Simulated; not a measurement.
## MgH2 (Pbcn): H_i (6-fold void), q = +1

Wanted: the geometry of H_i (6-fold void) at charge +1 in MgH2 (Pbcn), and the states that it brings. We take a cell of 24 host atoms with 1 H put in.

Calculated with an electronic-structure code; plane-wave PAW DFT, PBEsol; relaxation and single points of a defect supercell at fixed charge in a uniform background.

## Step 1: The structure

The cell holds 25 atoms: 8 Mg and 17 H. Cell: a = 7.283 Å, b = 6.632 Å, c = 7.009 Å, α = 64.5°, β = 55.3°, γ = 60.3°. It derives from MgH2 (space group Pbcn). Nearest the centre at fractional (0.812, 0.938, 0.062): H25 at 0.00 Å, H24 at 1.93 Å, H17 at 1.93 Å, H11 at 1.96 Å, H14 at 1.96 Å, H10 at 2.02 Å, H16 at 2.02 Å, Mg1 at 2.25 Å. The cell carries charge +1.

Known beforehand: the electronic dielectric constant, (4.22, 4.33, 4.33), and the static one, (11.82, 11.39, 11.84), computed on the host (DFPT, PBEsol).

The cell's shortest repeat is 6.6 Å.

## Step 2: Geometry, PBEsol

Each atom starts 0.03 Å or so off its site in a random direction: a symmetric start keeps its symmetry, and would miss off-centre moves and Jahn–Teller distortions. Forces are taken on a 2×2×2 shifted mesh. The cell holds 1 electron fewer than the neutral one, with a uniform background that keeps it neutral on the whole.

qp1.relax/input.yaml

```yaml
crystal:
  lattice:
    - [0.0, 5.39320661, 4.89433748]
    - [4.47589773, 0.0, 4.89433748]
    - [4.47589773, 5.39320661, 0.0]
  atoms:
    - { symbol: Mg, position: [0.04022952, 0.70977048, 0.79022952] }
    - { symbol: Mg, position: [0.54022952, 0.20977048, 0.29022952] }
    - { symbol: Mg, position: [0.45977048, 0.79022952, 0.20977048] }
    - { symbol: Mg, position: [0.95977048, 0.29022952, 0.70977048] }
    - { symbol: Mg, position: [0.45977048, 0.79022952, 0.70977048] }
    - { symbol: Mg, position: [0.95977048, 0.29022952, 0.20977048] }
    - { symbol: Mg, position: [0.04022952, 0.70977048, 0.29022952] }
    - { symbol: Mg, position: [0.54022952, 0.20977048, 0.79022952] }
    - { symbol: H, position: [0.29252163, 0.1285889, 0.60142064] }
    - { symbol: H, position: [0.79252163, 0.6285889, 0.10142064] }
    - { symbol: H, position: [0.47746883, 0.10142064, 0.1285889] }
    - { symbol: H, position: [0.97746883, 0.60142064, 0.6285889] }
    - { symbol: H, position: [0.3785889, 0.54252163, 0.22746883] }
    - { symbol: H, position: [0.8785889, 0.04252163, 0.72746883] }
    - { symbol: H, position: [0.35142064, 0.72746883, 0.54252163] }
    - { symbol: H, position: [0.85142064, 0.22746883, 0.04252163] }
    - { symbol: H, position: [0.14857936, 0.77253117, 0.95747837] }
    - { symbol: H, position: [0.64857936, 0.27253117, 0.45747837] }
    - { symbol: H, position: [0.1214111, 0.95747837, 0.27253117] }
    - { symbol: H, position: [0.6214111, 0.45747837, 0.77253117] }
    - { symbol: H, position: [0.02253117, 0.39857936, 0.3714111] }
    - { symbol: H, position: [0.52253117, 0.89857936, 0.8714111] }
    - { symbol: H, position: [0.20747837, 0.3714111, 0.89857936] }
    - { symbol: H, position: [0.70747837, 0.8714111, 0.39857936] }
  supercell: [1, 1, 1]
  defects:
    - { interstitial: { symbol: H, position: [0.81216, 0.93784, 0.06216] } }
total_charge: 1
basis:
  ecutwfc: 420
  xc_grid: 2
hamiltonian:
  xc: pbesol
  pseudopotentials: { kind: paw, paw: { folder: soft_1 }, xc_functional: pbe }
kpoints:
  mp_grid: { grid: [2, 2, 2], shift: [0.5, 0.5, 0.5] }
scf:
  occupations: { method: fixed }
  max_iter: 100
output:
  forces: true
  charged_corrections:
    epsilon: [4.22, 4.33, 4.33]
    static_epsilon: [11.82, 11.39, 11.84]
relax:
  f_tol: 0.01
  max_steps: 80
  random_displacement: { amplitude: 0.03, seed: 8664 }
checkpoint:
  write: "../qp1.relax.run"
  compress: false
  write_wavefunctions: true
  write_every: 100000
```

Command:

```console
dft run input.yaml --threads 4 --pin off --max-ram 15073MiB --backend cpu --events-out ev --progress --plain --runs-dir out
```

Numbers of over 12 decimals in the logs are rounded to 6 here.

The log of the run:

```text
[... repeated set-up lines and file paths are left out, and long positions are rounded to six places ...]
Engine: dft, aarch64-unknown-linux-gnu
Pseudopotentials: kind: paw
Pseudopotential: Mg, paw, valence charge 10, recommended cutoff 420 eV (normal), soft_1/Mg.paw
Pseudopotential: H, paw, valence charge 1, recommended cutoff 420 eV (normal), soft_1/H.paw
Functional definition: PBEsol
  exchange = pbesol_x
  correlation = pbesol_c
Crystal: 25 atoms, lattice volume = 236.293 Å³
Basis set: ecut = 420 eV, 4601 PW (Γ), exchange–correlation on 100×90×96 points (8 copies of the dense FFT grid, shifted against one another)
Bands: 73, of which v1, the nominal top of the filled ones, is band 48 counted from 1 (47 counted from 0)
Symmetry: 1 space group operations
k-points: 4 of 8 (time reversal used)
Non-local potential: Mg, projectors of the file, l = 0: 3, l = 1: 2, l = 2: 1
Non-local potential: H, projectors of the file, l = 0: 2, l = 1: 1
PAW form: soft (Blöchl's): semilocal exchange-correlation on the pseudo side does not see the compensation charge
PAW frozen core: Mg, regenerated for the run's functional, and the local potential with it (the file was generated under x = pbe(κ = 0.804, μ = 0.219515), c = pbe(β = 0.066725))
PAW one-centre angular grid: Mg, 110 points (default); XC on 64 Gauss nodes
PAW one-centre angular grid: H, 110 points (default); XC on 64 Gauss nodes
Initial density: superposition of atomic densities (chi_scale 0.1, normalization cell, long waves kept (reshape's long-wave potential 0.03 eV rms))
Initial wavefunctions: pseudopotential atomic-orbital guess
Functional: x = pbesol(κ = 0.804, μ = 0.123457), c = pbesol(β = 0.046)
SCF iter   1: F=—  HF=-15571.137618 eV  |F-HF|=—  |Δ(HF+E_count)|=         —  Δρ=7.14e-2  dr2=1.09e1  ethr=3.10e-3  ⟨swp⟩=5.0  Hψ=922  notcnv=0  defer=81
preconditioner: auto → Resta (q_TF=auto, 2.348 Å⁻¹)  ε∞=2.6  [insulator: Δε(μ)=2.450 eV  Ē_g=10.652 eV  n_scr=60 (ndim 8)  ℏωp=13.7 eV  f_vac=0.000  ε∞_Penn≈2.6]
SCF iter   2: F=—  HF=-15568.626494 eV  |F-HF|=—  |Δ(HF+E_count)|=    2.51e0  Δρ=3.15e-2  dr2=2.18e0  ethr=3.10e-3  ⟨swp⟩=2.0  Hψ=376  notcnv=0  defer=90
SCF iter   3: F=—  HF=-15568.117168 eV  |F-HF|=—  |Δ(HF+E_count)|=   5.09e-1  Δρ=4.25e-3  dr2=3.74e-2  ethr=2.27e-3  ⟨swp⟩=2.0  Hψ=289  notcnv=0  defer=91
SCF iter   4: F=—  HF=-15568.131379 eV  |F-HF|=—  |Δ(HF+E_count)|=   1.42e-2  Δρ=1.19e-3  dr2=1.89e-3  ethr=3.90e-5  ⟨swp⟩=2.0  Hψ=285  notcnv=0  defer=92
SCF iter   5: F=—  HF=-15568.133425 eV  |F-HF|=—  |Δ(HF+E_count)|=   2.05e-3  Δρ=1.08e-4  dr2=3.36e-5  ethr=1.97e-6  ⟨swp⟩=2.0  Hψ=364  notcnv=0  defer=92
SCF iter   6: F=—  HF=-15568.133447 eV  |F-HF|=—  |Δ(HF+E_count)|=   2.17e-5  Δρ=3.59e-5  dr2=3.12e-6  ethr=2.60e-9  ⟨swp⟩=5.0  Hψ=938  notcnv=0
SCF iter   7: F=-15568.133448 eV  HF=-15568.133448 eV  |F-HF|=2.15e-8  |Δ(HF+E_count)|=   1.28e-6  Δρ=7.13e-6  dr2=1.55e-7  ethr=2.60e-9  ⟨swp⟩=4.0  Hψ=742  notcnv=0
SCF 1 converged in 7 iterations: F = -15568.133448 eV  dr2 = 1.55e-7
  greatest PAW one-centre occupation: 1.000 electrons in one spin orbital (limit 2), on the Mg atom at site 1 (counted from 0), in its partial waves of l = 0
relax step   1: F+E_penalty+E_count = -15568.13344823 eV  Δ(F+E_penalty+E_count) = +0.000e0 eV  max|allowed force component| = 6.722e-1 eV/Å  Δτ_max = 0.0000 Å  (7 SCF iters, dr2 threshold 2.50e-6 eV, accepted)
[... the SCF cycles and remarks between the steps are left out from here to the last step ...]
relax step   2: F+E_penalty+E_count = -15568.45496137 eV  Δ(F+E_penalty+E_count) = -3.215e-1 eV  max|allowed force component| = 4.344e-1 eV/Å  Δτ_max = 0.1948 Å  (5 SCF iters, dr2 threshold 2.82e-5 eV, accepted)
relax step   3: F+E_penalty+E_count = -15568.70535214 eV  Δ(F+E_penalty+E_count) = -2.504e-1 eV  max|allowed force component| = 9.811e-1 eV/Å  Δτ_max = 0.1959 Å  (5 SCF iters, dr2 threshold 1.18e-5 eV, accepted)
relax step   4: F+E_penalty+E_count = -15568.96808400 eV  Δ(F+E_penalty+E_count) = -2.627e-1 eV  max|allowed force component| = 1.247e0 eV/Å  Δτ_max = 0.2000 Å  (4 SCF iters, dr2 threshold 1.00e-4 eV, accepted)
relax step   5: F+E_penalty+E_count = -15569.45904654 eV  Δ(F+E_penalty+E_count) = -4.910e-1 eV  max|allowed force component| = 1.221e0 eV/Å  Δτ_max = 0.1946 Å  (4 SCF iters, dr2 threshold 1.00e-4 eV, accepted)
relax step   6: F+E_penalty+E_count = -15569.75894269 eV  Δ(F+E_penalty+E_count) = -2.999e-1 eV  max|allowed force component| = 1.359e0 eV/Å  Δτ_max = 0.1955 Å  (4 SCF iters, dr2 threshold 1.00e-4 eV, accepted)
relax step   7: F+E_penalty+E_count = -15570.09265112 eV  Δ(F+E_penalty+E_count) = -3.337e-1 eV  max|allowed force component| = 3.239e-1 eV/Å  Δτ_max = 0.1994 Å  (4 SCF iters, dr2 threshold 1.00e-4 eV, accepted)
relax step   8: F+E_penalty+E_count = -15570.18157424 eV  Δ(F+E_penalty+E_count) = -8.892e-2 eV  max|allowed force component| = 1.649e-1 eV/Å  Δτ_max = 0.1836 Å  (5 SCF iters, dr2 threshold 6.56e-6 eV, accepted)
relax step   9: F+E_penalty+E_count = -15570.23921396 eV  Δ(F+E_penalty+E_count) = -5.764e-2 eV  max|allowed force component| = 1.031e-1 eV/Å  Δτ_max = 0.2000 Å  (6 SCF iters, dr2 threshold 1.70e-6 eV, accepted)
relax step  10: F+E_penalty+E_count = -15570.26848642 eV  Δ(F+E_penalty+E_count) = -2.927e-2 eV  max|allowed force component| = 1.198e-1 eV/Å  Δτ_max = 0.1982 Å  (5 SCF iters, dr2 threshold 2.75e-6 eV, accepted)
relax step  11: F+E_penalty+E_count = -15570.27614206 eV  Δ(F+E_penalty+E_count) = -7.656e-3 eV  max|allowed force component| = 4.750e-2 eV/Å  Δτ_max = 0.0814 Å  (4 SCF iters, dr2 threshold 5.61e-6 eV, accepted)
relax step  12: F+E_penalty+E_count = -15570.27990625 eV  Δ(F+E_penalty+E_count) = -3.764e-3 eV  max|allowed force component| = 3.130e-2 eV/Å  Δτ_max = 0.0811 Å  (5 SCF iters, dr2 threshold 3.55e-7 eV, accepted)
relax step  13: F+E_penalty+E_count = -15570.28085922 eV  Δ(F+E_penalty+E_count) = -9.530e-4 eV  max|allowed force component| = 1.393e-2 eV/Å  Δτ_max = 0.0373 Å  (5 SCF iters, dr2 threshold 1.54e-7 eV, accepted)
relax step  14: F+E_penalty+E_count = -15570.28107065 eV  Δ(F+E_penalty+E_count) = -2.114e-4 eV  max|allowed force component| = 4.138e-3 eV/Å  Δτ_max = 0.0129 Å  (5 SCF iters, accepted)
SCF iter   1: F=—  HF=-15570.281243 eV  |F-HF|=—  |Δ(HF+E_count)|=         —  Δρ=5.61e-4  dr2=4.37e-4  ethr=3.83e-6  ⟨swp⟩=5.0  Hψ=520  notcnv=0  defer=92
SCF iter   2: F=—  HF=-15570.281166 eV  |F-HF|=—  |Δ(HF+E_count)|=   7.73e-5  Δρ=2.53e-4  dr2=8.64e-5  ethr=4.55e-7  ⟨swp⟩=2.0  Hψ=328  notcnv=0  defer=92
SCF iter   3: F=—  HF=-15570.281108 eV  |F-HF|=—  |Δ(HF+E_count)|=   5.78e-5  Δρ=2.39e-5  dr2=1.29e-6  ethr=9.00e-8  ⟨swp⟩=2.0  Hψ=245  notcnv=0  defer=74
SCF iter   4: F=-15570.281109 eV  HF=-15570.281109 eV  |F-HF|=8.57e-9  |Δ(HF+E_count)|=   2.72e-7  Δρ=2.78e-6  dr2=2.14e-8  ethr=1.04e-10  ⟨swp⟩=5.0  Hψ=872  notcnv=0
SCF 15 converged in 4 iterations: F = -15570.281109 eV  dr2 = 2.14e-8
relax step  15: F+E_penalty+E_count = -15570.28110865 eV  Δ(F+E_penalty+E_count) = -3.801e-5 eV  max|allowed force component| = 2.771e-3 eV/Å  Δτ_max = 0.0107 Å  (4 SCF iters, accepted)
NSCF: frozen V_eff on 4 k-points
the band table was solved once a step of the walk had ended and its energy, with any forces and stress, was formed, with the checks that follow a solve (1609 applications of the Hamiltonian). They found nothing against the state; [...]
SCF converged after 4 iterations
Free energy (F): -15570.281109 eV
Harris-Foulkes:  -15570.281109 eV  (|F-HF|=8.57e-9)
Internal energy: -15570.281109 eV  (E = F + TS)
E sigma→0 (E₀):  -15570.281109 eV
Fermi energy:    2.214337 eV
--- Per-component energies (eV) ---
  E_band       = -2963.798968
  E_kinetic    = 785.784175
  E_local      = -14360.363115  (includes V_loc(G=0)·N_el)
  E_nonlocal   = 1570.444828
  E_hartree    = 4926.243727
  E_xc         = -354.899581
  E_vxc        = -461.162451  (∫ρ·V_xc dr)
  E_paw        = -2327.992969  (= ΣΔE_a)
  E_vpaw       = -350.971663  (= ΣTr[D̂ρ^β])
  E_aug_tail   = -0.018020  (compensation charges beyond the density's cutoff)
  E_ewald      = -5809.951053
  E_core_change = 0.470899  (= ΣΔE_core)
  E_smearing   = -0.000000  (= −TS)
  E_closure    = -0.000000  (closes the sum)
  E_deformation_potential = 10.446143  (in the stress; not in F)
  Σ components = -15570.281109   (vs F -15570.281109, Δ=0.00e0)
--- Forces (eV/Å), atoms counted from 1 ---
  atom   1  Mg    -0.00029391     0.00000829    -0.00039742
  atom   2  Mg    -0.00225715    -0.00038420    -0.00031011
  atom   3  Mg     0.00218268    -0.00194459     0.00277258
  atom   4  Mg     0.00076764     0.00077040     0.00009287
  atom   5  Mg    -0.00032878    -0.00014855     0.00126597
  atom   6  Mg    -0.00153992    -0.00127521    -0.00004692
  atom   7  Mg     0.00142440    -0.00047246     0.00082483
  atom   8  Mg     0.00130304     0.00218279    -0.00089333
  atom   9  H     -0.00083923    -0.00069028     0.00033012
  atom  10  H     -0.00083020     0.00241884     0.00023390
  atom  11  H      0.00026061     0.00071634     0.00047421
  atom  12  H     -0.00016846    -0.00035336    -0.00029764
  atom  13  H      0.00032601    -0.00055670    -0.00056584
  atom  14  H      0.00052725    -0.00014890     0.00094957
  atom  15  H     -0.00114908     0.00010897     0.00024888
  atom  16  H      0.00053186    -0.00019170    -0.00082057
  atom  17  H      0.00061411     0.00027812    -0.00161189
  atom  18  H     -0.00074729    -0.00093291    -0.00054232
  atom  19  H     -0.00125092     0.00151152    -0.00103918
  atom  20  H     -0.00031900     0.00063674    -0.00099313
  atom  21  H     -0.00000662     0.00023947     0.00139802
  atom  22  H      0.00097434     0.00069256     0.00009177
  atom  23  H      0.00104034    -0.00112323     0.00097686
  atom  24  H      0.00030314     0.00011964    -0.00148733
  atom  25  H     -0.00054172    -0.00143635    -0.00061410
  max |Σ_I F_I| component: 3.98e-5 eV/Å
--- Charged-cell corrections in eV (Makov–Payne, q = +1.000 e, ε = [11.820, 11.390, 11.840]) ---
  F (periodic)     = -15570.281109  (uncorrected; the corrections below are reported, never added to it)
  E_corr1          = +0.287736  (monopole, q²α_M/2ε̄L, of the cell on which ε is isotropic)
  F Makov-Payne    = -15569.993373  (F + E_corr1; no measured alignment; for a localised charge, not one spread in a band: unchecked)
  no potential alignment in this run, which stands beside a crystal: run the host's input off dft write-host-input, and read the two finished runs by dft place-levels (neither reads a slab, a wire or a sheet, whose cell leaves a vacuum)
--- Band table (eV) ---
  k-point 0: bands = ["-71.1117", "-71.1032", "-71.0838", "-70.8468", [... 65 left out ...] "12.7265", "12.9091", "13.0881", "13.3878"]
  k-point 1: bands = ["-71.1117", "-71.1032", "-71.0838", "-70.8468", [... 65 left out ...] "12.6768", "12.9965", "13.1798", "13.4243"]
  [... further k-points left out ...]
--- Relaxed structure (15 steps of the walk, 15 accepted, 0 SCFs on fresh bases) ---
  F+E_penalty+E_count = -15570.28110865 eV   max|allowed force component| = 2.771e-3 eV/Å
  atoms:
    - { symbol: Mg, position: [0.051532, 0.710438, 0.779674] }
    - { symbol: Mg, position: [0.560811, 0.206373, 0.316802] }
    - { symbol: Mg, position: [0.477767, 0.736028, 0.210056] }
    - { symbol: Mg, position: [0.970699, 0.283818, 0.708802] }
    - { symbol: Mg, position: [0.470083, 0.780974, 0.713027] }
    - { symbol: Mg, position: [0.989032, 0.280178, 0.190156] }
    - { symbol: Mg, position: [0.045980, 0.701008, 0.283479] }
    - { symbol: Mg, position: [0.558774, 0.216308, 0.753838] }
    - { symbol: H, position: [0.306847, 0.126577, 0.607538] }
    - { symbol: H, position: [0.809013, 0.628199, 0.098966] }
    - { symbol: H, position: [0.412003, 0.134272, 0.173363] }
    - { symbol: H, position: [0.991157, 0.594886, 0.620652] }
    - { symbol: H, position: [0.388978, 0.514866, 0.216124] }
    - { symbol: H, position: [0.869880, 0.039505, 0.748620] }
    - { symbol: H, position: [0.363991, 0.730403, 0.531543] }
    - { symbol: H, position: [0.860062, 0.220854, 0.043837] }
    - { symbol: H, position: [0.158329, 0.772473, 0.950897] }
    - { symbol: H, position: [0.670596, 0.300269, 0.434879] }
    - { symbol: H, position: [0.143658, 0.943049, 0.267902] }
    - { symbol: H, position: [0.632751, 0.449830, 0.768373] }
    - { symbol: H, position: [0.056132, 0.372729, 0.361152] }
    - { symbol: H, position: [0.534368, 0.899256, 0.875490] }
    - { symbol: H, position: [0.231341, 0.370762, 0.893458] }
    - { symbol: H, position: [0.714769, 0.871186, 0.396862] }
    - { symbol: H, position: [0.550991, 1.066078, 0.110880] }
```

It took 15 s on 4 threads of Arm Neoverse V2, shared host; peak memory 0.64 GiB.

The steps of the relaxation:

```csv
step,energy less that of the first step (eV),largest force component (eV/Å)
1,0.0000,0.6722
2,-0.3215,0.4344
3,-0.5719,0.9811
4,-0.8346,1.2469
5,-1.3256,1.2210
6,-1.6255,1.3590
7,-1.9592,0.3239
8,-2.0481,0.1649
9,-2.1058,0.1031
10,-2.1350,0.1198
11,-2.1427,0.0475
12,-2.1465,0.0313
13,-2.1474,0.0139
14,-2.1476,0.0041
15,-2.1477,0.0028
```

The atoms that moved most (Å, from the sites as typed, ahead of the random displacement, the mean shift of all atoms taken out):

| atom | dx | dy | dz | length |
| --- | --- | --- | --- | --- |
| H25 | 0.791 | -1.146 | -0.654 | 1.539 |
| H11 | 0.346 | -0.112 | -0.164 | 0.399 |
| Mg3 | -0.243 | 0.098 | -0.181 | 0.318 |
| Mg2 | 0.103 | 0.254 | 0.080 | 0.285 |
| H18 | 0.022 | -0.003 | 0.240 | 0.241 |
| H21 | -0.163 | 0.126 | 0.034 | 0.208 |
| Mg8 | -0.135 | -0.097 | 0.119 | 0.204 |
| H13 | -0.176 | -0.005 | -0.088 | 0.197 |

Final coordinates:

```xyz
25
Lattice="0.0000 5.3932 4.8943 4.4759 0.0000 4.8943 4.4759 5.3932 0.0000" Properties=species:S:1:pos:R:3 pbc="T T T"
Mg    6.6696    4.4829    3.7293
Mg    2.3417    4.7331    3.7549
Mg    4.2346    3.7096    5.9407
Mg    4.4429    9.0579    6.1400
Mg    6.6870    6.3808    6.1231
Mg    2.1052    6.3596    6.2119
Mg    4.4065    1.7768    3.6560
Mg    4.3423    7.0792    3.7935
H     3.2858    4.9315    2.1213
H     3.2547    4.8969    7.0342
H     1.3769    3.1570    2.6737
H     5.4406    8.6928    7.7626
H     3.2718    3.2634    4.4237
H     3.5276    8.7289    4.4508
H     5.6483    4.8298    5.3563
H     1.1847    4.8749    5.2904
H     7.7136    5.9823    4.5557
H     3.2904    5.9621    4.7517
H     5.4201    2.2196    5.3187
H     5.4526    7.5566    5.2985
H     3.2848    2.2505    2.0990
H     7.9436    7.6037    7.0166
H     5.6585    6.0663    2.9469
H     5.6757    5.9953    7.7622
H     5.2679    3.5696    7.9145
```

The largest force component ends at 0.0028 eV/Å, within the tolerance of 0.01 eV/Å. The energy fell by 2.15 eV, counted from the randomly displaced start.

Neighbours of H25 at the end:

```csv
atom,distance (Å)
H11,0.795
Mg2,2.072
Mg3,2.232
Mg8,2.237
H14,2.265
H22,2.428
H24,2.464
H10,2.567
```

Among the atoms that came to bonding distance: H11–H25 0.80 Å (from 1.96).

[end of part 1 of 2]

[Logs are printed without paths, hosts, clocks, repeated set-up lines and the standing remarks that a program may print on its own settings, such as how far it seeks lower states.]

[Hosts, paths, dates, database ids (printed as entryN), source tags and the programs' standing remarks are cut or masked in the printed files.]

[A defect's name tells the site on which it was built; relaxed atoms can leave that site.]

[For some hosts the program warned that the k-mesh of the response run may be too coarse for force constants and the static dielectric constant; such warnings are not shown here.]
